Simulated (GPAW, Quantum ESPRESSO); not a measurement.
The K K edge of atom 2 in KAgF3 (Cmmm), with 8 F at 3.03 Å, 2 F at 3.09 Å and 2 F at 3.13 Å (distorted cuboctahedral, site symmetry mmm), was computed in 2 ways: excited-electron core hole (neutral cell) and no core hole. Program and functional: GPAW, LDA, Gaussian full width 0.9 eV up to 4 eV, rising linearly to 3.5 eV at 25 eV; cells of 5 and 10 atoms (the run without a hole in the smaller).

Each run is counted from its own lowest empty level or Fermi level and scaled to a mean of 1 over its first 20 eV.

| E (eV) | run 1 | run 2 |
| --- | --- | --- |
| -2.00 | 0.00 | 0.00 |
| -1.25 | 0.00 | 0.00 |
| -0.50 | 0.00 | 0.00 |
| 0.25 | 0.00 | 0.01 |
| 1.00 | 0.00 | 0.04 |
| 1.75 | 0.00 | 0.15 |
| 2.50 | 0.01 | 0.22 |
| 3.25 | 0.04 | 0.40 |
| 4.00 | 0.15 | 1.08 |
| 4.75 | 0.28 | 1.91 |
| 5.50 | 0.45 | 2.21 |
| 6.25 | 0.52 | 1.16 |
| 7.00 | 0.83 | 1.62 |
| 7.75 | 0.97 | 2.30 |
| 8.50 | 0.82 | 2.42 |
| 9.25 | 0.96 | 2.22 |
| 10.00 | 1.43 | 1.83 |
| 10.75 | 2.10 | 1.15 |
| 11.50 | 2.74 | 0.71 |
| 12.25 | 3.13 | 0.61 |
| 13.00 | 2.85 | 0.51 |
| 13.75 | 2.12 | 0.39 |
| 14.50 | 1.47 | 0.38 |
| 15.25 | 1.00 | 0.47 |
| 16.00 | 0.69 | 0.61 |
| 16.75 | 0.57 | 0.76 |
| 17.50 | 0.65 | 0.86 |
| 18.25 | 0.84 | 0.89 |
| 19.00 | 1.03 | 0.92 |
| 19.75 | 1.13 | 0.96 |
| 20.50 | 1.11 | 1.01 |
| 21.25 | 1.03 | 1.00 |
| 22.00 | 0.97 | 0.96 |
| 22.75 | 0.96 | 0.89 |
| 23.50 | 0.99 | 0.84 |
| 24.25 | 1.02 | 0.83 |
| 25.00 | 0.99 | 0.89 |
| 25.75 | 0.93 | 1.04 |
| 26.50 | 0.86 | 1.27 |
| 27.25 | 0.84 | 1.56 |
| 28.00 | 0.90 | 1.83 |
| 28.75 | 1.08 | 1.97 |
| 29.50 | 1.36 | 1.93 |
| 30.25 | 1.70 | 1.74 |
| 31.00 | 2.01 | 1.49 |
| 31.75 | 2.20 | 1.26 |

Question: Which run is which?

Run 1: no core hole (area from −2 to 6 eV 0.8, main maxima 7.6 eV (0.98), 12.3 eV (3.13) and 20.0 eV (1.13)). Run 2: excited-electron core hole (neutral cell) (area from −2 to 6 eV 4.6, main maxima 5.2 eV (2.38), 8.3 eV (2.44), 20.8 eV (1.01) and 29.0 eV (1.98)). With each curve scaled to its own mean, the area from −2 to 6 eV with the hole is 4.6 against 0.8, and the centre of weight from −1 to 20 eV moves by -2.6 eV: the hole pulls the absorber's empty states down.

Wall times of the underlying runs (GPAW, LDA, KAgF3, cutoff 500 eV), all on 4 MPI ranks of Arm Neoverse V1, shared host:

| run | atoms | k-mesh | spectrum's k-mesh | empty bands | core hole | wall time |
| --- | --- | --- | --- | --- | --- | --- |
| SCF | 5 | 6×6×6 | – | – | – | 19 s |
| core-level spectrum | 5 | 8×8×8 | 6×6×7 | 51 | – | 69 s |
| core-level spectrum | 10 | 5×5×5 | 6×6×6 | 99 | XCH | 3.2 min |

[Hosts, paths, dates, database ids (printed as entryN), source tags and the programs' standing remarks are cut or masked in the printed files.]

[Lists of maxima count a maximum above −3 eV only where it reaches 4 % of the highest in the window and stands out from its surroundings by 2 % of it (1.5 % where it reaches 55 %); shoulders and weaker maxima are passed over, and of the rest the first, up to two pre-edge ones and the few strongest are named.]

[This study's Quantum ESPRESSO runs used version 7.5.]
